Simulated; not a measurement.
## λ, α²F and ρ(T) of SrAs2Ru2 (I4/mmm)

Aim: how strongly do electrons couple to phonons in SrAs2Ru2 (I4/mmm), and what resistivity does that give?

Method: DFT PBEsol, scalar-relativistic, plane waves, PAW.

**Measured values to reproduce.**

“Magnetic, Thermal, and Transport Properties of Layered Arsenides BaRu2As2 and SrRu2As2” (2009, arxiv:0901.4582) reports for SrRu2As2, by low-temperature heat capacity, fit below 8 K (sintered polycrystalline pellet): Sommerfeld coefficient γ (electronic heat capacity coefficient per mole formula unit) 4.1 ± 0.1 mJ/(mol K²).

## (1) The structure

Symmetry: I4/mmm, No. 139, tetragonal system. Conventional cell: a = 4.175 Å, b = 4.175 Å, c = 11.401 Å, α = 90.00°, β = 90.00°, γ = 90.00°. Nearest to Sr lie 10 As at 3.37 to 4.07 Å and 8 Ru at 3.53 Å. As has 4 Ru at 2.42 Å and 5 As at 3.27 to 3.83 Å and 5 Sr at 3.37 to 4.07 Å nearest. Ru has 4 As at 2.42 Å and 4 Ru at 2.95 Å and 4 Sr at 3.53 Å nearest. Farther neighbours are not listed.

## (2) Relaxing cell and atoms

Lattice constant and positions set the bands and the force constants, so the cell is relaxed first.

File input.yaml:

```yaml
crystal:
  lattice:
    - [-2.0874049957, 2.0874049957, 5.7004824007]
    - [2.0874049957, -2.0874049957, 5.7004824007]
    - [2.0874049957, 2.0874049957, -5.7004824007]
  atoms:
    - { symbol: Sr, position: [0.0, 0.0, 0.0] }
    - { symbol: As, position: [0.64322202, 0.64322202, 0.0] }
    - { symbol: As, position: [0.35677798, 0.35677798, 0.0] }
    - { symbol: Ru, position: [0.25, 0.75, 0.5] }
    - { symbol: Ru, position: [0.75, 0.25, 0.5] }
kpoints:
  mp_grid: { grid: [8, 8, 8] }
hamiltonian:
  xc: pbesol
scf:
  occupations: { method: gaussian, width: 0.1 }
output:
  forces: true
  stress: true
  eigenvalues: true
relax:
  adjacent_minimum: "off"
  f_tol: 0.005
  max_steps: 80
  cell: { stress_tol: 0.05 }
```

Run with:

```bash
$ dft run input.yaml --threads 16 --pin off --max-ram 61440MiB --backend cuda --events-out ev --progress --plain --runs-dir out --max-vram 78GiB
```

Numbers of over 12 decimals in the logs are rounded to 6 here.

The program printed:

```text
basis.fft_grid_basis auto: the FFT boxes are laid along the combinations [[1, 0, 1], [0, 1, 1], [0, 0, 1]] of the cell's own vectors, 4.175, 4.175 and 6.420 Å long. The dense box has 30×30×45 points. Along the cell's own vectors, as sized, it would have 45×45×45, 2.25 times as many. Of the 16 symmetry operations that the crystal satisfies within crystal.symmetry.tolerance (time reversal apart; of a slab, those that k [...]
Engine: dft, aarch64-unknown-linux-gnu
Pseudopotentials: kind: paw
Pseudopotential: Sr, paw, valence charge 10, recommended cutoff 420 eV (normal), Sr.paw
Pseudopotential: As, paw, valence charge 15, recommended cutoff 420 eV (normal), As.paw
Pseudopotential: Ru, paw, valence charge 16, recommended cutoff 420 eV (normal), Ru.paw
Functional definition: PBEsol
  exchange = pbesol_x
  correlation = pbesol_c
[...]
Crystal: 5 atoms, lattice volume = 99.354 Å³
Basis set: ecut = 420 eV, 1959 PW (Γ), FFT grids on a1+a3, a2+a3, a3, exchange–correlation on 60×60×90 points (8 copies of the dense FFT grid, shifted against one another)
Bands: 44, of which v1, the nominal top of the filled ones, is band 36 counted from 1 (35 counted from 0)
Symmetry: 16 space group operations
Space group: I4/mmm (ITA 139), of the structure as read, at distance tolerance 4.6e-5 Å
k-points: 59 of 512
Non-local potential: Sr, projectors of the file, l = 0: 3, l = 1: 2, l = 2: 2
Non-local potential: As, projectors of the file, l = 0: 2, l = 1: 2, l = 2: 3, l = 3: 1
Non-local potential: Ru, projectors of the file, l = 0: 3, l = 1: 2, l = 2: 2, l = 3: 1
PAW form: soft (Blöchl's): semilocal exchange-correlation on the pseudo side does not see the compensation charge
PAW frozen core: Sr, regenerated for the run's functional, and the local potential with it (the file was generated under x = pbe(κ = 0.804, μ = 0.219515), c = pbe(β = 0.066725))
PAW frozen core: As, regenerated for the run's functional, and the local potential with it (the file was generated under x = pbe(κ = 0.804, μ = 0.219515), c = pbe(β = 0.066725))
PAW frozen core: Ru, regenerated for the run's functional, and the local potential with it (the file was generated under x = pbe(κ = 0.804, μ = 0.219515), c = pbe(β = 0.066725))
PAW one-centre angular grid: Sr, 110 points (default); XC on 64 Gauss nodes
PAW one-centre angular grid: As, 590 points (default); XC on 64 Gauss nodes
PAW one-centre angular grid: Ru, 590 points (default); XC on 64 Gauss nodes
Initial density: superposition of atomic densities (neutral atoms: chi_scale 0, normalization atom), corrected by the library's trained network
Initial wavefunctions: pseudopotential atomic-orbital guess
[...]
Functional: x = pbesol(κ = 0.804, μ = 0.123457), c = pbesol(β = 0.046)
SCF iter   1: F=—  HF=-24754.587719 eV  |F-HF|=—  |Δ(HF+E_count)|=         —  Δρ=4.52e-3  dr2=1.81e-2  ethr=1.77e-3  ⟨swp⟩=7.9  Hψ=11375  notcnv=0
preconditioner: auto → Kerker (q_TF=auto, 2.586 Å⁻¹)  [metal: Δε(μ)=0.004 eV  Ē_g=9.411 eV  σ=0.100 eV  W_gap=0.02  n_scr=32 (ndim 8)  ℏωp=21.7 eV  f_vac=0.001  D(μ)=1.83/eV (n_scr^D=10)]
SCF iter   2: F=—  HF=-24754.585915 eV  |F-HF|=—  |Δ(HF+E_count)|=   1.80e-3  Δρ=2.37e-3  dr2=5.75e-3  ethr=2.51e-5  ⟨swp⟩=2.9  Hψ=5365  notcnv=0  defer=7
[...]
SCF iter   8: F=-24754.584610 eV  HF=-24754.584610 eV  |F-HF|=7.90e-8  |Δ(HF+E_count)|=   3.99e-8  Δρ=5.47e-6  dr2=9.59e-8  ethr=1.39e-10  ⟨swp⟩=9.9  Hψ=13786  notcnv=0
SCF 1 converged in 8 iterations: F = -24754.584610 eV  dr2 = 9.59e-8
  greatest PAW one-centre occupation: 0.999 electrons in one spin orbital (limit 2), on the As atom at site 2 (counted from 0), in its partial waves of l = 2
relax step   1: F+E_penalty+E_count = -24754.58460976 eV  Δ(F+E_penalty+E_count) = +0.000e0 eV  max|allowed force component| = 6.945e-2 eV/Å  Δτ_max = 0.0000 Å  P = -2.534 GPa  Ω = 99.354 Å³  (8 SCF iters, dr2 threshold 1.00e-7 eV, accepted)
[...]
relax step   2: F+E_penalty+E_count = -24754.61032006 eV  Δ(F+E_penalty+E_count) = -2.571e-2 eV  max|allowed force component| = 1.869e-1 eV/Å  Δτ_max = 0.0632 Å  P = +1.253 GPa  Ω = 94.158 Å³  energy of the carried Pulay correction = +8.229e-4 eV  (7 SCF iters, dr2 threshold 5.00e-7 eV, accepted)
[...]
relax step   3: F+E_penalty+E_count = -24754.62333650 eV  Δ(F+E_penalty+E_count) = -1.302e-2 eV  max|allowed force component| = 4.560e-2 eV/Å  Δτ_max = 0.0209 Å  P = -0.086 GPa  Ω = 95.555 Å³  energy of the carried Pulay correction = +5.973e-4 eV  (6 SCF iters, dr2 threshold 5.00e-7 eV, accepted)
[...]
relax step   4: F+E_penalty+E_count = -24754.62521769 eV  Δ(F+E_penalty+E_count) = -1.881e-3 eV  max|allowed force component| = 2.680e-3 eV/Å  Δτ_max = 0.0002 Å  P = -0.080 GPa  Ω = 95.354 Å³  energy of the carried Pulay correction = +6.296e-4 eV  (6 SCF iters, dr2 threshold 5.00e-7 eV, accepted)
[...]
relax step   5: F+E_penalty+E_count = -24754.62546584 eV  Δ(F+E_penalty+E_count) = -2.481e-4 eV  max|allowed force component| = 2.536e-3 eV/Å  Δτ_max = 0.0020 Å  P = -0.002 GPa  Ω = 95.143 Å³  energy of the carried Pulay correction = +6.635e-4 eV  (6 SCF iters, dr2 threshold 1.11e-7 eV, accepted)
[...]
relax step   6: F+E_penalty+E_count = -24754.62485290 eV  Δ(F+E_penalty+E_count) = +6.129e-4 eV  max|allowed force component| = 2.587e-3 eV/Å  Δτ_max = 0.0000 Å  P = +0.001 GPa  Ω = 95.143 Å³  stress off target by 6.09e-3 GPa  SCF on the basis re-selected at this cell (its energy is not comparable with the rows above)  (6 SCF iters)
basis re-selected at this cell: Δ(F+E_penalty+E_count) = +6.129e-4 eV, ΔP = +0.003 GPa vs the last step (what re-selecting the basis moved, of the pressure what is left beyond the Pulay correction that the steps carried, after the strain that the cell walked since its last selection, with what the two solves' SCF thresholds leave and, on support functions, any second-order correction that the steps lacked; it is no m [...]
SCF converged after 6 iterations
Free energy (F): -24754.624853 eV
Harris-Foulkes:  -24754.624853 eV  (|F-HF|=2.18e-11)
Internal energy: -24754.617886 eV  (E = F + TS)
E sigma→0 (E₀):  -24754.621370 eV
Entropy (-TS):   -0.006966 eV (-1.393 meV/atom)
Fermi energy:    14.722853 eV
--- Per-component energies (eV) ---
  E_band       = -750.622000
  E_kinetic    = 1491.450438
  E_local      = -8281.830179  (includes V_loc(G=0)·N_el)
  E_nonlocal   = -436.248601
  E_hartree    = 3655.070857
  E_xc         = -710.924733
  E_vxc        = -801.443596  (∫ρ·V_xc dr)
  E_paw        = -13034.905623  (= ΣΔE_a)
  E_vpaw       = -32.691621  (= ΣTr[D̂ρ^β])
  E_aug_tail   = -0.000386  (compensation charges beyond the density's cutoff)
  E_ewald      = -7439.803455
  E_core_change = 2.573797  (= ΣΔE_core)
  E_smearing   = -0.006966  (= −TS)
  E_closure    = 0.000000  (closes the sum)
  Σ components = -24754.624853   (vs F -24754.624853, Δ=0.00e0)
--- Forces (eV/Å), atoms counted from 1 ---
  atom   1  Sr     0.00000000     0.00000000     0.00000000
  atom   2  As     0.00000000     0.00000000    -0.00258720
  atom   3  As    -0.00000000    -0.00000000     0.00258720
  atom   4  Ru     0.00000000     0.00000000     0.00000000
  atom   5  Ru    -0.00000000    -0.00000000     0.00000000
  max |Σ_I F_I| component: 9.76e-19 eV/Å
--- Stress (GPa, compression-positive) ---
       -0.002099      -0.000000       0.000000
       -0.000000      -0.002099      -0.000000
        0.000000       0.000000       0.006094
  P = ⅓ Tr σ = 0.0006 GPa (0.006 kbar)
--- Band table (eV; the first three rows and the last of 59) ---
  k-point 0: bands = [... 32 lower, 13.6708, 14.3435, 14.4002, 14.4002, 15.4421, 15.7434, 16.8397, 17.3394, ... 4 higher]
  k-point 1: bands = [... 32 lower, 13.6438, 13.9889, 14.0203, 14.1240, 15.2666, 15.9028, 16.3066, 17.5092, ... 4 higher]
  k-point 2: bands = [... 32 lower, 13.2297, 13.4413, 13.5513, 13.7053, 14.9824, 15.8234, 16.0618, 17.6901, ... 4 higher]
  k-point 58: bands = [... 32 lower, 14.3531, 14.7196, 14.7196, 14.9595, 15.6531, 15.7434, 17.0752, 18.0658, ... 4 higher]
--- Relaxed structure (5 steps of the walk, 5 accepted, 1 SCFs on fresh bases) ---
  F+E_penalty+E_count = -24754.62485290 eV   max|allowed force component| = 2.587e-3 eV/Å   (the final SCF, on the basis selected at the relaxed cell)
  cell:  # Å, volume = 95.1431 Å³
    - [-2.083302, 2.083302, 5.480409]
    - [2.083302, -2.083302, 5.480409]
    - [2.083302, 2.083302, -5.480409]
  atoms:
    - { symbol: Sr, position: [0, 0, 0] }
    - { symbol: As, position: [0.639365, 0.639365, 0] }
    - { symbol: As, position: [0.360635, 0.360635, 0] }
    - { symbol: Ru, position: [0.250000, 0.75, 0.5] }
    - { symbol: Ru, position: [0.75, 0.250000, 0.5] }
```

Wall time 5.3 s (1 × NVIDIA GB200 with 16 threads of Arm Neoverse V2, shared host); peak memory 1.1 GiB; 14 s of CPU time.

Step by step:

```csv
step,energy less that of the first step (eV),largest force component (eV/Å),pressure (GPa),volume (Å³)
1,0.0000,0.0695,-2.53,99.35
2,-0.0257,0.1869,1.25,94.16
3,-0.0387,0.0456,-0.09,95.56
4,-0.0406,0.0027,-0.08,95.35
5,-0.0409,0.0025,0.00,95.14
6*,-0.0402,0.0026,0.00,95.14
```

Relaxation steps marked * repeat the geometry before them on a plane-wave basis chosen anew for their cell, so energy and pressure can jump there.

The run keeps the 16 symmetry operations that it works with, so distortions that break them were not tested.

```csv
"conventional cell, symmetrised",before,after,change
a (Å),4.175,4.167,-0.2 %
b (Å),4.175,4.167,-0.2 %
c (Å),11.401,10.961,-3.9 %
volume (Å³/atom),19.87,19.03,-4.2 %
```

The atoms that moved most (Å, as changes of fractional coordinates times the final cell):

```csv
atom,dx,dy,dz,length
As2,0.000,0.000,-0.042,0.042
As3,0.000,0.000,0.042,0.042
```

Numbers from this step:

```yaml
pressure: 6.32e-4 GPa
volume_per_atom: 19.03 Å³/atom
metallic_on_mesh: yes
gap_on_the_k_mesh: 0 eV
```

The largest force is now 0.0026 eV/Å and the largest stress component 0.0061 GPa.

## (3) Tight relaxation

Residual forces and stress shift phonon frequencies, so the cell is relaxed again, with tight thresholds and the mesh and smearing of this input.

File input.yaml:

```yaml
crystal:
  lattice:
    - [-2.0833018156, 2.0833018156, 5.4804085167]
    - [2.0833018156, -2.0833018156, 5.4804085167]
    - [2.0833018156, 2.0833018156, -5.4804085167]
  atoms:
    - { symbol: Sr, position: [0.0, 0.0, 0.0] }
    - { symbol: As, position: [0.6393653066, 0.6393653066, 0.0] }
    - { symbol: As, position: [0.3606346934, 0.3606346934, 0.0] }
    - { symbol: Ru, position: [0.25, 0.75, 0.5] }
    - { symbol: Ru, position: [0.75, 0.25, 0.5] }
kpoints:
  mp_grid: { grid: [10, 10, 10] }
hamiltonian:
  xc: pbesol
scf:
  occupations: { method: methfessel_paxton, width: 0.2 }
output:
  forces: true
  stress: true
  eigenvalues: true
relax:
  adjacent_minimum: "off"
  f_tol: 0.001
  max_steps: 60
  cell: { stress_tol: 0.01 }
```

The program printed:

```text
[the first part of the log is left out]
  E_core_change = 2.573797  (= ΣΔE_core)
  E_smearing   = 0.001031  (= −TS)
  E_closure    = 0.000000  (closes the sum)
  Σ components = -24754.616442   (vs F -24754.616442, Δ=0.00e0)
--- Forces (eV/Å), atoms counted from 1 ---
  atom   1  Sr     0.00000000     0.00000000     0.00000000
  atom   2  As     0.00000000     0.00000000     0.00001489
  atom   3  As     0.00000000     0.00000000    -0.00001489
  atom   4  Ru     0.00000000     0.00000000     0.00000000
[...]
--- Band table (eV; the first three rows and the last of 102) ---
[...]
--- Relaxed structure (4 steps of the walk, 4 accepted, 1 SCFs on fresh bases) ---
[...]
cell:  # Å, volume = 95.0681 Å³
    - [-2.083502, 2.083502, 5.475039]
    - [2.083502, -2.083502, 5.475039]
    - [2.083502, 2.083502, -5.475039]
  atoms:
    - { symbol: Sr, position: [0, 0, 0] }
    - { symbol: As, position: [0.639285, 0.639285, 0] }
    - { symbol: As, position: [0.360715, 0.360715, 0] }
    - { symbol: Ru, position: [0.250000, 0.750000, 0.500000] }
    - { symbol: Ru, position: [0.750000, 0.250000, 0.500000] }
[key lines of the parts left out:]
P = ⅓ Tr σ = -0.0001 GPa (-0.001 kbar)
```

The job ended after 6.7 s (1 × NVIDIA GB200 with 16 threads; peak memory 1.2 GiB).

Little changed from the start: no atom moved by 0.005 Å and no cell edge by 0.1 %.

Numbers from this step:

| Item | Value |
| --- | --- |
| pressure | -1.21e-4 GPa |
| volume per atom | 19.01 Å³/atom |

The largest force is now 1.5e-5 eV/Å and the largest stress component 0.0028 GPa, small enough for phonons.

[end of part 1 of 3]

[Logs are printed without paths, hosts, clocks, repeated set-up lines and the standing remarks that a program may print on its own settings, such as how far it seeks lower states.]

[Hosts, paths, dates, database ids (printed as entryN), source tags and the programs' standing remarks are cut or masked in the printed files.]
